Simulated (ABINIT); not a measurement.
# Au (Gold): phonons and their coupling to the electrons

Wanted: the coupling constant λ of Au (Gold) at ambient pressure.

Calculated with ABINIT 10.8.3; DFT PBEsol, scalar-relativistic, plane waves, PseudoDojo norm-conserving pseudopotentials.

The database entry behind the starting cell differs from later determinations by our own check (0.1 to 0.3 % short, probably kX units), so it need not match the best structure at ambient conditions.

## Step 1: The starting structure

It takes space group Fm-3m (No. 225, cubic). Conventional cell: a = 4.070 Å, b = 4.070 Å, c = 4.070 Å, α = 90.00°, β = 90.00°, γ = 90.00°. Au has 12 Au at 2.88 Å nearest.

Structure file:

```cif
data_structure
_symmetry_space_group_name_H-M 'P 1'
_symmetry_Int_Tables_number 1
_cell_length_a 2.8779
_cell_length_b 2.8779
_cell_length_c 2.8779
_cell_angle_alpha 60.000
_cell_angle_beta 60.000
_cell_angle_gamma 60.000
_cell_volume 16.85
loop_
_atom_site_label
_atom_site_type_symbol
_atom_site_fract_x
_atom_site_fract_y
_atom_site_fract_z
_atom_site_occupancy
Au1 Au 0.00000 0.00000 0.00000 1
```

## Step 2: A probe with smearing

A first run with smearing and empty bands tells whether the crystal has a gap, which decides between fixed occupations and smearing later on.

File probe.abi:

```
# ground state
tolvrs 1.0d-08
prtden 1
prtwf 1

# basis, mesh and filling
ecut 32.0
ngkpt 8 8 8
nshiftk 1
shiftk 0.0 0.0 0.0
istwfk *1
occopt 7
tsmear 0.005
nband 16
nstep 100
diemac 9.0
prtebands 0
prtgsr 0

# cell and atoms
acell 5.4384893 5.4384893 5.4384893
rprim 
    0.0 0.7071067812 0.7071067812
    0.7071067812 0.0 0.7071067812
    0.7071067812 0.7071067812 0.0
ntypat 1
znucl 79
natom 1
typat 1
xred 
    0.0 0.0 0.0
pp_dirpath "./pseudo"
pseudos "Au.upf"
```

Started as:

```sh
> OMP_NUM_THREADS=1 mpirun -n 8 abinit probe.abi > probe.log
```

Numbers of over 12 decimals in the logs are rounded to 6 here.

probe.abo, the main output file:

```text
[banners, grids, parts of the stress and lines that vanish by symmetry left out]
- input  file    -> probe.abi
- output file    -> probe.abo
- root for input  files -> probei
[...]
Symmetries : space group Fm -3 m (#225); Bravais cF (face-center cubic)
[...]
mpw =         995          nfft =       27000          nkpt =          29
[...]
== DATASET  1 ==================================================================
[...]
cutoff_energies: {ecut:  32.0, pawecutdg:  -1.0, }
[...]
ETOT  1  -147.37288465767    -1.474E+02 8.980E-02 6.209E+01
 ETOT  2  -147.40519213909    -3.231E-02 1.609E-02 5.374E+01
 ETOT  3  -147.42033635174    -1.514E-02 6.157E-03 2.739E-02
 ETOT  4  -147.42035308315    -1.673E-05 1.354E-03 1.166E-04
 ETOT  5  -147.42035309499    -1.184E-08 4.599E-04 7.447E-06
 ETOT  6  -147.42035309670    -1.711E-09 6.028E-04 3.118E-09
 At SCF step    6       vres2   =  3.12E-09 < tolvrs=  1.00E-08 =>converged.
[...]
sigma(1 1)= -2.22718537E-05  sigma(3 2)=  0.00000000E+00
  sigma(2 2)= -2.22718537E-05  sigma(3 1)=  0.00000000E+00
  sigma(3 3)= -2.22718537E-05  sigma(2 1)=  0.00000000E+00
[...]
convergence: {deltae: -1.711E-09, res2:  3.118E-09, residm:  6.028E-04, diffor: null, }
etotal    :  -1.47420353E+02
[...]
sigma(1 1)= -2.22718537E-05  sigma(3 2)=  0.00000000E+00
  sigma(2 2)= -2.22718537E-05  sigma(3 1)=  0.00000000E+00
  sigma(3 3)= -2.22718537E-05  sigma(2 1)=  0.00000000E+00
[...]
- sigma(1 1)= -6.55260558E-01  sigma(3 2)=  0.00000000E+00
- sigma(2 2)= -6.55260558E-01  sigma(3 1)=  0.00000000E+00
- sigma(3 3)= -6.55260558E-01  sigma(2 1)=  0.00000000E+00
[...]
fcart     -0.0000000000E+00 -0.0000000000E+00 -0.0000000000E+00
           strten     -2.2271853680E-05 -2.2271853680E-05 -2.2271853680E-05
================================================================================

[key lines of the parts left out:]
pressure_GPa:   6.5526E-01
```

Run time: 3.3 s. Hardware: 8 MPI ranks of Arm Neoverse V1, shared host.

This step gave:

* volume per atom: 16.85 Å³
* pressure: 0.6553 GPa
* gap on the k-mesh: 0 eV

No gap opens on this mesh, so smearing is kept; the printed pressure holds the stress of the finite basis too.

## Step 3: Relaxation

The harmonic expansion needs vanishing forces, and a free crystal bears no stress, so cell and atoms are brought to rest. Stress is more sensitive to the basis than forces are: the last 3 Ha under the cutoff are smoothed with ecutsm, and the cutoff is raised above that of the later runs.

File relax.abi:

```
# relaxation
ionmov 2
optcell 2
dilatmx 1.08
ntime 40
tolmxf 1.0d-05
tolvrs 1.0d-14
prtwf 0
prtden 0
chksymtnons 0

# basis, mesh and filling
ecut 40.0
ecutsm 3.0
ngkpt 12 12 12
nshiftk 1
shiftk 0.0 0.0 0.0
istwfk *1
occopt 7
tsmear 0.01
nband 16
nstep 100
diemac 1000000.0
prtebands 0
prtgsr 0

# cell and atoms
acell 5.4384893 5.4384893 5.4384893
rprim 
    0.0 0.7071067812 0.7071067812
    0.7071067812 0.0 0.7071067812
    0.7071067812 0.7071067812 0.0
ntypat 1
znucl 79
natom 1
typat 1
xred 
    0.0 0.0 0.0
pp_dirpath "./pseudo"
pseudos "Au.upf"
```

Started as:

```sh
> OMP_NUM_THREADS=1 mpirun -n 8 abinit relax.abi > relax.log
```

relax.abo, the main output file:

```text
[banners, grids, parts of the stress and lines that vanish by symmetry left out]
- input  file    -> relax.abi
- output file    -> relax.abo
- root for input  files -> relaxi
[...]
Symmetries : space group Fm -3 m (#225); Bravais cF (face-center cubic)
[...]
mpw =        1759          nfft =       46656          nkpt =          72
[...]
== DATASET  1 ==================================================================
[...]
cutoff_energies: {ecut:  40.0, pawecutdg:  -1.0, }
[...]
ETOT  1  -147.37463030043    -1.474E+02 1.130E-01 1.027E+02
 ETOT  2  -147.41051552151    -3.589E-02 2.967E-02 7.065E+01
 ETOT  3  -147.42218606888    -1.167E-02 2.693E-03 7.130E-03
 ETOT  4  -147.42218906847    -3.000E-06 2.041E-03 6.225E-04
 ETOT  5  -147.42218912712    -5.865E-08 3.242E-03 2.367E-06
[...]
At SCF step    9       vres2   =  7.04E-15 < tolvrs=  1.00E-14 =>converged.
[...]
sigma(1 1)= -4.63016851E-05  sigma(3 2)=  0.00000000E+00
  sigma(2 2)= -4.63016851E-05  sigma(3 1)=  0.00000000E+00
  sigma(3 3)= -4.63016851E-05  sigma(2 1)=  0.00000000E+00
[...]
convergence: {deltae: -2.927E-12, res2:  7.037E-15, residm:  2.293E-04, diffor: null, }
etotal    :  -1.47422189E+02
[...]
ETOT  1  -147.42176989652    -1.474E+02 5.436E-05 2.917E+00
[...]
At SCF step    8       vres2   =  1.75E-15 < tolvrs=  1.00E-14 =>converged.
[...]
sigma(1 1)= -2.07033641E-05  sigma(3 2)=  0.00000000E+00
  sigma(2 2)= -2.07033641E-05  sigma(3 1)=  0.00000000E+00
  sigma(3 3)= -2.07033641E-05  sigma(2 1)=  0.00000000E+00
[...]
convergence: {deltae:  9.379E-13, res2:  1.750E-15, residm:  3.978E-05, diffor: null, }
etotal    :  -1.47422205E+02
[...]
ETOT  1  -147.42191848273    -1.474E+02 3.824E-05 1.943E+00
[...]
At SCF step    8       vres2   =  1.28E-15 < tolvrs=  1.00E-14 =>converged.
[...]
sigma(1 1)= -3.25233441E-07  sigma(3 2)=  0.00000000E+00
  sigma(2 2)= -3.25233441E-07  sigma(3 1)=  0.00000000E+00
  sigma(3 3)= -3.25233441E-07  sigma(2 1)=  0.00000000E+00
[...]
convergence: {deltae:  2.473E-12, res2:  1.278E-15, residm:  1.367E-05, diffor: null, }
etotal    :  -1.47422209E+02
[...]
ETOT  1  -147.42220898174    -1.474E+02 1.046E-05 4.964E-04
[...]
ETOT  6  -147.42220905596     1.762E-12 4.485E-06 1.147E-13
 ETOT  7  -147.42220905596     2.927E-12 4.943E-06 3.111E-16
 At SCF step    7       vres2   =  3.11E-16 < tolvrs=  1.00E-14 =>converged.
[...]
sigma(1 1)= -2.38984494E-09  sigma(3 2)=  0.00000000E+00
  sigma(2 2)= -2.38984491E-09  sigma(3 1)=  0.00000000E+00
  sigma(3 3)= -2.38984490E-09  sigma(2 1)=  0.00000000E+00
[...]
convergence: {deltae:  2.927E-12, res2:  3.111E-16, residm:  4.943E-06, diffor: null, }
etotal    :  -1.47422209E+02
[...]
At Broyd/MD step   4, gradients are converged :
[...]
sigma(1 1)= -2.38984494E-09  sigma(3 2)=  0.00000000E+00
  sigma(2 2)= -2.38984491E-09  sigma(3 1)=  0.00000000E+00
  sigma(3 3)= -2.38984490E-09  sigma(2 1)=  0.00000000E+00
[...]
- sigma(1 1)= -7.03116656E-05  sigma(3 2)=  0.00000000E+00
- sigma(2 2)= -7.03116648E-05  sigma(3 1)=  0.00000000E+00
- sigma(3 3)= -7.03116644E-05  sigma(2 1)=  0.00000000E+00
[...]
fcart     -0.0000000000E+00 -0.0000000000E+00 -0.0000000000E+00
           strten     -2.3898449400E-09 -2.3898449122E-09 -2.3898448984E-09
================================================================================

[key lines of the parts left out:]
pressure_GPa:   7.0312E-05
Total energy (etotal) [Ha]= -1.47422209055957E+02
```

It took 31 s on 8 MPI ranks.

Step by step:

```
step  energy less that of the first step (eV)  largest force (eV/Å)  volume (Å³)
   1                                   0.0000                0.0000        16.85
   2                                  -0.0004                0.0000        16.93
   3                                  -0.0005                0.0000        16.98
   4                                  -0.0005                0.0000        16.98
```

| conventional cell, symmetrised | before | after | change |
| --- | --- | --- | --- |
| a (Å) | 4.070 | 4.080 | +0.3 % |
| b (Å) | 4.070 | 4.080 | +0.3 % |
| c (Å) | 4.070 | 4.080 | +0.3 % |
| volume (Å³/atom) | 16.85 | 16.98 | +0.8 % |

The relaxed structure:

```
Au
1.0
     0.00000    2.04017    2.04017
     2.04017    0.00000    2.04017
     2.04017    2.04017    0.00000
Au
1
Direct
  0.00000 0.00000 0.00000
```

This step gave:

* volume per atom: 16.98 Å³
* pressure: 7.03e-5 GPa

The volume changes by +0.8 % in this run and stands +0.8 % from the first cell.

## Step 4: Ground state

First-order wavefunctions inherit every error of the ground state, hence the very tight tolvrs. Smearing stays on, as the first look found no gap above 0.3 eV.

File gs.abi:

```
# ground state
tolvrs 1.0d-16
prtden 1
prtwf 1

# basis, mesh and filling
ecut 32.0
ngkpt 12 12 12
nshiftk 1
shiftk 0.0 0.0 0.0
istwfk *1
occopt 7
tsmear 0.01
nband 16
nstep 100
diemac 1000000.0
prtebands 0
prtgsr 0

# cell and atoms
acell 5.452298281 5.452298281 5.452298281
rprim 
    0.0 0.7071067812 0.7071067812
    0.7071067812 0.0 0.7071067812
    0.7071067812 0.7071067812 0.0
ntypat 1
znucl 79
natom 1
typat 1
xred 
    0.0 0.0 0.0
pp_dirpath "./pseudo"
pseudos "Au.upf"
```

Started as:

```sh
> OMP_NUM_THREADS=1 mpirun -n 8 abinit gs.abi > gs.log
```

gs.abo, the main output file:

```text
[banners, grids, parts of the stress and lines that vanish by symmetry left out]
- input  file    -> gs.abi
- output file    -> gs.abo
- root for input  files -> gsi
[...]
Symmetries : space group Fm -3 m (#225); Bravais cF (face-center cubic)
[...]
mpw =        1004          nfft =       27000          nkpt =          72
[...]
== DATASET  1 ==================================================================
[...]
cutoff_energies: {ecut:  32.0, pawecutdg:  -1.0, }
[...]
ETOT  1  -147.37777346883    -1.474E+02 1.058E-01 6.243E+01
 ETOT  2  -147.40858646240    -3.081E-02 2.985E-02 4.579E+01
 ETOT  3  -147.42171838872    -1.313E-02 2.118E-03 7.684E-03
 ETOT  4  -147.42172247516    -4.086E-06 1.607E-03 2.685E-04
 ETOT  5  -147.42172251638    -4.122E-08 3.411E-04 3.373E-06
[...]
ETOT  9  -147.42172251693    -4.320E-12 2.906E-05 7.282E-15
 ETOT 10  -147.42172251693     4.263E-13 2.031E-05 1.097E-18
 At SCF step   10       vres2   =  1.10E-18 < tolvrs=  1.00E-16 =>converged.
[...]
sigma(1 1)=  5.57702801E-05  sigma(3 2)=  0.00000000E+00
  sigma(2 2)=  5.57702801E-05  sigma(3 1)=  0.00000000E+00
  sigma(3 3)=  5.57702801E-05  sigma(2 1)=  0.00000000E+00
[...]
convergence: {deltae:  4.263E-13, res2:  1.097E-18, residm:  2.031E-05, diffor: null, }
etotal    :  -1.47421723E+02
[...]
sigma(1 1)=  5.57702801E-05  sigma(3 2)=  0.00000000E+00
  sigma(2 2)=  5.57702801E-05  sigma(3 1)=  0.00000000E+00
  sigma(3 3)=  5.57702801E-05  sigma(2 1)=  0.00000000E+00
[...]
- sigma(1 1)=  1.64081829E+00  sigma(3 2)=  0.00000000E+00
- sigma(2 2)=  1.64081829E+00  sigma(3 1)=  0.00000000E+00
- sigma(3 3)=  1.64081829E+00  sigma(2 1)=  0.00000000E+00
[...]
fcart     -0.0000000000E+00 -0.0000000000E+00 -0.0000000000E+00
           strten      5.5770280115E-05  5.5770280115E-05  5.5770280115E-05
================================================================================

[key lines of the parts left out:]
pressure_GPa:  -1.6408E+00
```

It took 7.4 s on 8 MPI ranks; 58 s of CPU time.

Numbers from this step:

* pressure: -1.641 GPa

The cell stands at -1.6 GPa: the relaxation ran with a smoothed and higher cutoff, and the difference is a stress of the finite basis.

(Part 1 of 5 ends here.)

[Host names and launcher messages were left out of these logs when they were recorded.]

[Logs are printed without paths, hosts, clocks, repeated set-up lines and the standing remarks that a program may print on its own settings, such as how far it seeks lower states.]

[Hosts, paths, dates, database ids (printed as entryN), source tags and the programs' standing remarks are cut or masked in the printed files.]
